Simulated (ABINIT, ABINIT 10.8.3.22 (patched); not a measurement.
## How slowly RPA converges: BN (R3m)

Wanted: RPA correlation energy of BN (R3m), with cost.

Method: LDA and many-body steps on it, plane waves, in ABINIT 10.8.3.22 (patched build).

**1. Set-up**

Symmetry: R3m, No. 160, trigonal system. The conventional cell has a = 2.502 Å, b = 2.502 Å, c = 10.119 Å, α = 90.00°, β = 90.00°, γ = 120.00°. Nearest to B lie 3 N at 1.44 Å. Nearest to N lie 3 B at 1.44 Å. Farther neighbours and most contacts between anions are not listed.

The cell and positions are those that the Materials Project relaxed with its own functionals (PBE, PBE+U or r2SCAN), kept fixed. This is not the form that BN usually takes at ambient conditions.

**2. Empty states on the mesh, 6×6×6 mesh, 62 bands**

This step: ABINIT 10.8.3.22 (patched build); DFT, LDA, plane waves, norm-conserving pseudopotentials.

The sums over transitions need many empty states on a uniform mesh; this step solves for them.

Input file run.abi:

```
acell 3*1.0 Angstrom
rprim 
  1.251121783212 0.722335498301 3.372934403305
  -1.251121783212 0.722335498301 3.372934403305
  -0.000000000000 -1.444670996678 3.372934403289
ntypat 2
znucl 5 7
natom 2
typat 1 2
xred 
  0.999671200000 0.999671200000 0.999671200000
  0.332761800000 0.332761800000 0.332761800000
pp_dirpath "pseudos"
pseudos "B.upf, N.upf"
ecut 36
ngkpt 6 6 6
nshiftk 1
shiftk 0 0 0
kptopt 1
chksymbreak 0
iscf -2
irdden 1
istwfk *1
nband 62
nbdbuf 4
tolwfr 1e-09
nstep 60
prtvol 0
indata_prefix "in"
outdata_prefix "out"
tmpdata_prefix "tmp"
```

Launch:

```sh
$ abinit run.abi > log
```

Numbers of over 12 decimals in the logs are rounded to 6 here.

The log of the run:

```text
.Version 10.8.3.22 of ABINIT. v10.8.2 released Aug 2026.

 Symmetries : space group R3 m (#160); Bravais hR (rhombohedral)
[... echo of the input left out ...]
== DATASET  1 ==================================================================
-   mpi_nproc: 1, omp_nthreads: -1 (-1 if OMP is not activated)

--- !DatasetInfo
iteration_state: {dtset: 1, }
dimensions: {natom: 2, nkpt: 32, mband: 62, nsppol: 1, nspinor: 1, nspden: 1, mpw: 1289, }
cutoff_energies: {ecut:  36.0, pawecutdg:  -1.0, }
electrons: {nelect:   8.00000000E+00, charge:   0.00000000E+00, occopt:   1.00000000E+00, tsmear:   1.00000000E-02, }

 Real(R)+Recip(G) space primitive vectors, cartesian coordinates (Bohr,Bohr^-1):
 R(1)=  2.3642775  1.3650163  6.3739223  G(1)=  0.2114811  0.1220987  0.0522964
 R(2)= -2.3642775  1.3650163  6.3739223  G(2)= -0.2114811  0.1220987  0.0522964
 R(3)=  0.0000000 -2.7300325  6.3739223  G(3)=  0.0000000 -0.2441973  0.0522964
 Unit cell volume ucvol=  1.2342249E+02 bohr^3
 Angles (23,13,12)=  3.98719868E+01  3.98719868E+01  3.98719868E+01 degrees

 getcut: wavevector=  0.0000  0.0000  0.0000  ngfft=  40  40  40
         ecut(hartree)=     36.000   => boxcut(ratio)=   2.13691

--- Pseudopotential description ------------------------------------------------
- B Generated using ONCVPSP code by D. R. Hamann
-  5.00000   3.00000  180309                  znucl, zion, pspdat
12 -1012 1 -1 1498                            pspcod,pspxc,lmax,lloc,mmax
     nproj     2     2
  pspatm : epsatm=    3.19369156
         --- l  ekb(1:nproj) -->
             0    8.437831    1.245441
             1   -3.670611   -0.766497
 pspatm: atomic psp has been read  and splines computed

- N Generated using ONCVPSP code by D. R. Hamann
-  7.00000   5.00000  180309                  znucl, zion, pspdat
12 -1012 1 -1 1058                            pspcod,pspxc,lmax,lloc,mmax
     nproj     2     2
  pspatm : epsatm=    5.30777321
         --- l  ekb(1:nproj) -->
             0    7.408032    0.617798
[...]
pspatm: atomic psp has been read  and splines computed

--------------------------------------------------------------------------------

================================================================================
 prteigrs : about to open file out_EIG
 Non-SCF case, kpt    1 (  0.00000  0.00000  0.00000), residuals and eigenvalues=
  2.62E-10  2.66E-10  1.84E-10  7.26E-10  3.47E-11  1.13E-10  6.33E-10  5.82E-10
  8.71E-10  5.08E-10  6.91E-10  2.60E-10  8.06E-10  2.02E-10  3.66E-10  5.61E-10
  1.45E-10  6.41E-11  6.75E-11  2.53E-10  3.10E-11  3.01E-10  8.39E-10  2.22E-10
[...]
9.63E-10  6.46E-10  8.52E-10  4.07E-07  2.96E-05  4.68E-04
 -5.5710E-01 -6.6414E-02  4.0270E-02  4.0270E-02  2.6749E-01  5.1694E-01
  5.1694E-01  5.6392E-01  6.3331E-01  1.0316E+00  1.0965E+00  1.1589E+00
[...]
3.8393E+00  3.8532E+00  4.0925E+00  4.1026E+00  4.1026E+00  4.1906E+00
  4.2299E+00  4.2889E+00
 prteigrs : prtvol=0 or 1, do not print more k-points.

--- !ResultsGS
iteration_state: {dtset: 1, }
comment   : Summary of ground state results
lattice_vectors:
- [  2.3642775,   1.3650163,   6.3739223, ]
- [ -2.3642775,   1.3650163,   6.3739223, ]
- [ -0.0000000,  -2.7300325,   6.3739223, ]
lattice_lengths: [   6.93397,    6.93397,    6.93397, ]
lattice_angles: [ 39.872,  39.872,  39.872, ] # degrees, (23, 13, 12)
lattice_volume:   1.2342249E+02
convergence: {deltae:  0.000E+00, res2:  0.000E+00, residm:  9.988E-10, diffor:  0.000E+00, }
etotal    :  -1.34209425E+01
entropy   :   0.00000000E+00
fermie    :   8.94291685E-02
cartesian_stress_tensor: null
pressure_GPa: null
xred      :
- [  9.9967E-01,   9.9967E-01,   9.9967E-01,  B]
- [  3.3276E-01,   3.3276E-01,   3.3276E-01,  N]
cartesian_forces: null
force_length_stats: {min: null, max: null, mean: null, }

 Integrated electronic density in atomic spheres:
 ------------------------------------------------
 Atom  Sphere_radius  Integrated_density
[...]
================================================================================

 ----iterations are completed or convergence reached----

 Mean square residual over all n,k,spin=   42.290E-11; max=  99.878E-11
 reduced coordinates (array xred) for    2 atoms
       0.999671200000      0.999671200000      0.999671200000
       0.332761800000      0.332761800000      0.332761800000

 cartesian coordinates (angstrom) at end:
    1      0.000000    -7.598e-11    10.115476
    2      0.000000    -2.529e-11     3.367151
 length scales=  1.889726125908  1.889726125908  1.889726125908 bohr
              =  1.000000000000  1.000000000000  1.000000000000 angstroms
 prteigrs : about to open file out_EIG
 Eigenvalues (hartree) for nkpt=  32  k points:
 kpt#   1, nband= 62, wtk=  0.00463, kpt=  0.0000  0.0000  0.0000 (reduced coord)
[...]
3.47250    3.56127    3.56127    3.58213    3.66262    3.66262    3.70033    3.70033
   3.71732    3.71732    3.76052    3.83004    3.83004    3.83409    3.83928    3.85323
   4.09251    4.10262    4.10262    4.19058    4.22989    4.28891
 prteigrs : prtvol=0 or 1, do not print more k-points.

== END DATASET(S) ==============================================================
================================================================================

 -outvars: echo values of variables after computation  --------
            nband          62
             nkpt          32
          spgroup         160
 [... the other variables as echoed above ...]

 Calculation completed.
```

It took 56 s on 1 MPI rank of Arm Neoverse V2, shared host; peak memory 0.09 GiB.

This step gave:

| Quantity | Value |
| --- | --- |
| gap | 4.132 eV |
| k of the valence top | -0.3333, 0.3333, 0 |
| k of the conduction bottom | 0.5, 0.5, 0 |
| least direct gap | 4.588 eV |
| k points computed | 32 |
| lowest point of the top converged band, above the valence top | 105.4825 eV |

On this mesh the gap is 4.132 eV.

The density comes from a self-consistent run that is not shown.

**3. RPA energy: 6×6×6 mesh, 12 bands, screening to 43.5 eV**

The RPA dielectric matrix is built and inverted for each q.

This step: RPA screening on LDA, plane waves, norm-conserving pseudopotentials.

Edit run.abi of step 2 so:

```diff
@@ -20,10 +20,15 @@
 chksymbreak 0
-iscf -2
-irdden 1
 istwfk *1
-nband 62
-nbdbuf 4
-tolwfr 1e-09
-nstep 60
-prtvol 0
+occopt 1
+irdwfk 1
+optdriver 3
+nband 12
+ecuteps 1.6
+inclvkb 2
+awtr 1
+symchi 1
+gwcalctyp 1
+nfreqre 0
+nfreqim 8
+gwrpacorr 1
 indata_prefix "in"
```

Launch:

```sh
$ abinit run.abi > log
```

The log of the run:

```text
.Version 10.8.3.22 of ABINIT. v10.8.2 released Aug 2026.

 Symmetries : space group R3 m (#160); Bravais hR (rhombohedral)
[... echo of the input left out ...]
== DATASET  1 ==================================================================
-   mpi_nproc: 1, omp_nthreads: -1 (-1 if OMP is not activated)

--- !DatasetInfo
iteration_state: {dtset: 1, }
dimensions: {natom: 2, nkpt: 32, mband: 12, nsppol: 1, nspinor: 1, nspden: 1, mpw: 1289, }
cutoff_energies: {ecut:  36.0, pawecutdg:  -1.0, }
electrons: {nelect:   8.00000000E+00, charge:   0.00000000E+00, occopt:   1.00000000E+00, tsmear:   1.00000000E-02, }

 SCREENING: Calculation of the susceptibility and dielectric matrices

 Based on a program developped by R.W. Godby, V. Olevano, G. Onida, and L. Reining.
 Incorporated in ABINIT by V. Olevano, G.-M. Rignanese, and M. Torrent.
.Using double precision arithmetic ; gwpc =  8

[... cell and pseudopotentials left out ...]
--------------------------------------------------------------------------------

 ==== K-mesh for the wavefunctions ====
 Number of points in the irreducible wedge :    32
[... list of points left out ...]
 Together with  6 symmetry operations and time-reversal symmetry
 yields   216 points in the full Brillouin Zone.

 ==== Q-mesh for the screening function ====
 Number of points in the irreducible wedge :    32
[... list of points left out ...]
 Together with  6 symmetry operations and time-reversal symmetry
 yields   216 points in the full Brillouin Zone.

 setmesh: FFT mesh size selected  =    24x   24x   24
          total number of points  =        13824

 vcoul_init : cutoff-mode = AUXILIARY_FUNCTION
 q-points for optical limit:   1
     1)      0.000010    0.000020    0.000030

- screening: taking advantage of time-reversal symmetry
- Maximum band index for partially occupied states nbvw = 4
- Remaining bands to be divided among processors   nbcw = 8
- Number of bands treated by each node ~8

 Number of electrons calculated from density =    8.0000; Expected =    8.0000
 average of density, n =  0.064818
 r_s =    1.5443
 omega_plasma =   24.5586 [eV]

 calculating chi0 at frequencies [eV] :
  1    0.000000E+00    0.000000E+00
  2    0.000000E+00    1.343289E+03
  3    0.000000E+00    2.404413E+02
[...]
8    0.000000E+00    3.079585E+00
  9    0.000000E+00    5.512287E-01

--------------------------------------------------------------------------------
  q-point number  1        q = ( 0.000000, 0.000000, 0.000000) [r.l.u.]
--------------------------------------------------------------------------------
[... chi0 elements left out ...]
  [... further frequencies ...]

 For q-point:  0.000010 0.000020 0.000030
  dielectric constant =   3.8919
  dielectric constant without local fields =   4.1632

  Average fulfillment of the sum rule on Im[epsilon] for q-point    1 :     26.64  [%]
[... wings left out ...]
  q-point number  2        q = ( 0.166667, 0.000000, 0.000000) [r.l.u.]
--------------------------------------------------------------------------------
[... chi0 elements left out ...]
  [... further frequencies ...]

  Average fulfillment of the sum rule on Im[epsilon] for q-point    2 :     68.47  [%]

 [... 30 further q-points ...]
```

Elapsed: 18 s, on 1 MPI rank; peak memory 0.2 GiB.

Numbers from this step:

* ε∞ with local fields, on this mesh, along the program's q direction: 3.892
* the same without local fields: 4.163
* plasma frequency: 24.56 eV
* plane waves in the screening matrix: 15
* RPA correlation energy: -3.774 eV

Local fields lower ε∞ by 7 %.

**4. RPA energy: 6×6×6 mesh, 23 bands, screening to 70.7 eV**

Edit run.abi of step 3 so:

```diff
@@ -24,4 +24,4 @@
 optdriver 3
-nband 12
-ecuteps 1.6
+nband 23
+ecuteps 2.6
 inclvkb 2
```

Launch:

```sh
$ abinit run.abi > log
```

The log of the run:

```text
.Version 10.8.3.22 of ABINIT. v10.8.2 released Aug 2026.

 Symmetries : space group R3 m (#160); Bravais hR (rhombohedral)
[... echo of the input left out ...]
== DATASET  1 ==================================================================
-   mpi_nproc: 1, omp_nthreads: -1 (-1 if OMP is not activated)

--- !DatasetInfo
iteration_state: {dtset: 1, }
dimensions: {natom: 2, nkpt: 32, mband: 23, nsppol: 1, nspinor: 1, nspden: 1, mpw: 1289, }
cutoff_energies: {ecut:  36.0, pawecutdg:  -1.0, }
electrons: {nelect:   8.00000000E+00, charge:   0.00000000E+00, occopt:   1.00000000E+00, tsmear:   1.00000000E-02, }

 SCREENING: Calculation of the susceptibility and dielectric matrices

 Based on a program developped by R.W. Godby, V. Olevano, G. Onida, and L. Reining.
 Incorporated in ABINIT by V. Olevano, G.-M. Rignanese, and M. Torrent.
.Using double precision arithmetic ; gwpc =  8

[... cell and pseudopotentials left out ...]
--------------------------------------------------------------------------------

 ==== K-mesh for the wavefunctions ====
 Number of points in the irreducible wedge :    32
[...]
- Number of bands treated by each node ~19

 Number of electrons calculated from density =    8.0000; Expected =    8.0000
 average of density, n =  0.064818
 r_s =    1.5443
 omega_plasma =   24.5586 [eV]

 calculating chi0 at frequencies [eV] :
  1    0.000000E+00    0.000000E+00
  2    0.000000E+00    1.343289E+03
  3    0.000000E+00    2.404413E+02
[...]
8    0.000000E+00    3.079585E+00
  9    0.000000E+00    5.512287E-01

--------------------------------------------------------------------------------
  q-point number  1        q = ( 0.000000, 0.000000, 0.000000) [r.l.u.]
--------------------------------------------------------------------------------
[... chi0 elements left out ...]
  [... further frequencies ...]

 For q-point:  0.000010 0.000020 0.000030
  dielectric constant =   3.9034
  dielectric constant without local fields =   4.2204

  Average fulfillment of the sum rule on Im[epsilon] for q-point    1 :     52.37  [%]
[... wings left out ...]
  q-point number  2        q = ( 0.166667, 0.000000, 0.000000) [r.l.u.]
--------------------------------------------------------------------------------
[... chi0 elements left out ...]
  [... further frequencies ...]

  Average fulfillment of the sum rule on Im[epsilon] for q-point    2 :     81.95  [%]

 [... 30 further q-points ...]
```

Run time: 44 s. Hardware: 1 MPI rank; peak memory 0.23 GiB.

Numbers from this step:

```
ε∞ with local fields, on this mesh, along the program's q direction : 3.903
the same without local fields                                       : 4.220
plasma frequency                                                    : 24.56 eV
plane waves in the screening matrix                                 : 29
RPA correlation energy                                              : -6.613 eV
```

**5. RPA energy: 6×6×6 mesh, 39 bands, screening to 108.8 eV**

Edit run.abi of step 4 so:

```diff
@@ -24,4 +24,4 @@
 optdriver 3
-nband 23
-ecuteps 2.6
+nband 39
+ecuteps 4
 inclvkb 2
```

Launch:

```sh
$ abinit run.abi > log
```

The log of the run:

```text
.Version 10.8.3.22 of ABINIT. v10.8.2 released Aug 2026.

 Symmetries : space group R3 m (#160); Bravais hR (rhombohedral)
[... echo of the input left out ...]
== DATASET  1 ==================================================================
-   mpi_nproc: 1, omp_nthreads: -1 (-1 if OMP is not activated)

--- !DatasetInfo
iteration_state: {dtset: 1, }
dimensions: {natom: 2, nkpt: 32, mband: 39, nsppol: 1, nspinor: 1, nspden: 1, mpw: 1289, }
cutoff_energies: {ecut:  36.0, pawecutdg:  -1.0, }
[...]
[... chi0 elements left out ...]
  [... further frequencies ...]

 For q-point:  0.000010 0.000020 0.000030
  dielectric constant =   3.8924
  dielectric constant without local fields =   4.2277

  Average fulfillment of the sum rule on Im[epsilon] for q-point    1 :     72.83  [%]
[... wings left out ...]
  q-point number  2        q = ( 0.166667, 0.000000, 0.000000) [r.l.u.]
--------------------------------------------------------------------------------
[... chi0 elements left out ...]
  [... further frequencies ...]

  Average fulfillment of the sum rule on Im[epsilon] for q-point    2 :     89.33  [%]

 [... 30 further q-points ...]
```

Wall time 92 s (1 MPI rank); peak memory 0.38 GiB.

This step gave:

```yaml
eps_infinity_with_local_fields_on_this_mesh_along_the_program_s_q_direction: 3.892
the_same_without_local_fields: 4.228
plasma_frequency: 24.56 eV
plane_waves_in_the_screening_matrix: 41
rpa_correlation_energy: -8.185 eV
```

**6. RPA energy: 6×6×6 mesh, 58 bands, screening to 144.2 eV**

Edit run.abi of step 5 so:

```diff
@@ -24,4 +24,4 @@
 optdriver 3
-nband 39
-ecuteps 4
+nband 58
+ecuteps 5.3
 inclvkb 2
```

Launch:

```sh
$ abinit run.abi > log
```

The log of the run:

```text
.Version 10.8.3.22 of ABINIT. v10.8.2 released Aug 2026.

 Symmetries : space group R3 m (#160); Bravais hR (rhombohedral)
[... echo of the input left out ...]
== DATASET  1 ==================================================================
-   mpi_nproc: 1, omp_nthreads: -1 (-1 if OMP is not activated)

--- !DatasetInfo
iteration_state: {dtset: 1, }
dimensions: {natom: 2, nkpt: 32, mband: 58, nsppol: 1, nspinor: 1, nspden: 1, mpw: 1289, }
cutoff_energies: {ecut:  36.0, pawecutdg:  -1.0, }
[...]
[... chi0 elements left out ...]
  [... further frequencies ...]

 For q-point:  0.000010 0.000020 0.000030
  dielectric constant =   3.8671
  dielectric constant without local fields =   4.2296

  Average fulfillment of the sum rule on Im[epsilon] for q-point    1 :     82.27  [%]
[... wings left out ...]
  q-point number  2        q = ( 0.166667, 0.000000, 0.000000) [r.l.u.]
--------------------------------------------------------------------------------
[... chi0 elements left out ...]
  [... further frequencies ...]

  Average fulfillment of the sum rule on Im[epsilon] for q-point    2 :     93.32  [%]

 [... 30 further q-points ...]
```

It took 2.7 min on 1 MPI rank; peak memory 0.54 GiB.

Numbers from this step:

```
ε∞ with local fields, on this mesh, along the program's q direction : 3.867
the same without local fields                                       : 4.230
plasma frequency                                                    : 24.56 eV
plane waves in the screening matrix                                 : 73
RPA correlation energy                                              : -9.863 eV
```

**7. RPA energy: 6×6×6 mesh, 23 bands, screening to 136.1 eV, 4 frequencies**

Edit run.abi of step 6 so:

```diff
@@ -24,4 +24,4 @@
 optdriver 3
-nband 58
-ecuteps 5.3
+nband 23
+ecuteps 5
 inclvkb 2
@@ -31,3 +31,3 @@
 nfreqre 0
-nfreqim 8
+nfreqim 4
 gwrpacorr 1
```

Launch:

```sh
$ abinit run.abi > log
```

The log of the run:

```text
.Version 10.8.3.22 of ABINIT. v10.8.2 released Aug 2026.

 Symmetries : space group R3 m (#160); Bravais hR (rhombohedral)
[... echo of the input left out ...]
== DATASET  1 ==================================================================
-   mpi_nproc: 1, omp_nthreads: -1 (-1 if OMP is not activated)

--- !DatasetInfo
iteration_state: {dtset: 1, }
dimensions: {natom: 2, nkpt: 32, mband: 23, nsppol: 1, nspinor: 1, nspden: 1, mpw: 1289, }
cutoff_energies: {ecut:  36.0, pawecutdg:  -1.0, }
[...]
[... chi0 elements left out ...]
  [... further frequencies ...]

 For q-point:  0.000010 0.000020 0.000030
  dielectric constant =   3.8620
  dielectric constant without local fields =   4.2204

  Average fulfillment of the sum rule on Im[epsilon] for q-point    1 :     49.37  [%]
[... wings left out ...]
  q-point number  2        q = ( 0.166667, 0.000000, 0.000000) [r.l.u.]
--------------------------------------------------------------------------------
[... chi0 elements left out ...]
  [... further frequencies ...]

  Average fulfillment of the sum rule on Im[epsilon] for q-point    2 :     81.15  [%]

 [... 30 further q-points ...]
```

It took 53 s on 1 MPI rank; peak memory 0.25 GiB.

Numbers from this step:

| Property | Result |
| --- | --- |
| ε∞ with local fields, on this mesh, along the program's q direction | 3.862 |
| the same without local fields | 4.220 |
| plasma frequency | 24.56 eV |
| plane waves in the screening matrix | 73 |
| RPA correlation energy | -7.492 eV |

**8. The rungs together**

Times are wall times on 1 MPI rank of Arm Neoverse V2, shared host, good to a factor of about two.

| bands | cutoff (eV) | plane waves | frequencies | E_c (eV/atom) | time |
| --- | --- | --- | --- | --- | --- |
| 12 | 43.5 | 15 | 8 | -1.887 | 18 s |
| 23 | 70.7 | 29 | 8 | -3.306 | 44 s |
| 39 | 108.8 | 41 | 8 | -4.093 | 92 s |
| 58 | 144.2 | 73 | 8 | -4.932 | 2.7 min |
| 23 | 136.1 | 73 | 4 | -3.746 | 53 s |

**9. Summary of results**

```
6×6×6 mesh, 12 bands, screening to 43.5 eV  : -1.887 eV/atom
6×6×6 mesh, 23 bands, screening to 70.7 eV  : -3.306 eV/atom
6×6×6 mesh, 39 bands, screening to 108.8 eV : -4.093 eV/atom
6×6×6 mesh, 58 bands, screening to 144.2 eV : -4.932 eV/atom
limit by the two highest rungs              : -6.53 eV/atom
```

Rows off the diagonal of bands and cutoff are checks and stay out of the ladder. The energy is still falling: −0.839 eV/atom over the last rung. A line in cutoff^(−3/2) puts the limit near -6.53 eV/atom, 32 % beyond the top rung; the pair below gives -4.96, so the estimate is rough. The value holds the valence electrons of these pseudopotentials alone, on one mesh; differences between structures converge far faster than the total.

[Paths, hosts, dates, memory and timing lines, banners, echoed tables and standing remarks are left out of the program output.]

[Logs are printed without paths, hosts, clocks, repeated set-up lines and the standing remarks that a program may print on its own settings, such as how far it seeks lower states.]

[Runs of the session that timed out or met a known fault of the program may be left out.]

[Hosts, paths, dates, database ids (printed as entryN), source tags and the programs' standing remarks are cut or masked in the printed files.]

[G0W0 gaps are taken among the corrected bands and points alone; a level outside them can change the order at an edge.]

[Where the unnamed code stands beside ABINIT at settings called matched, ABINIT's density can come from a denser mesh and the files from another edition; pairs whose starting gaps differed by over 0.03 eV were left out, so agreement reads better than it is.]
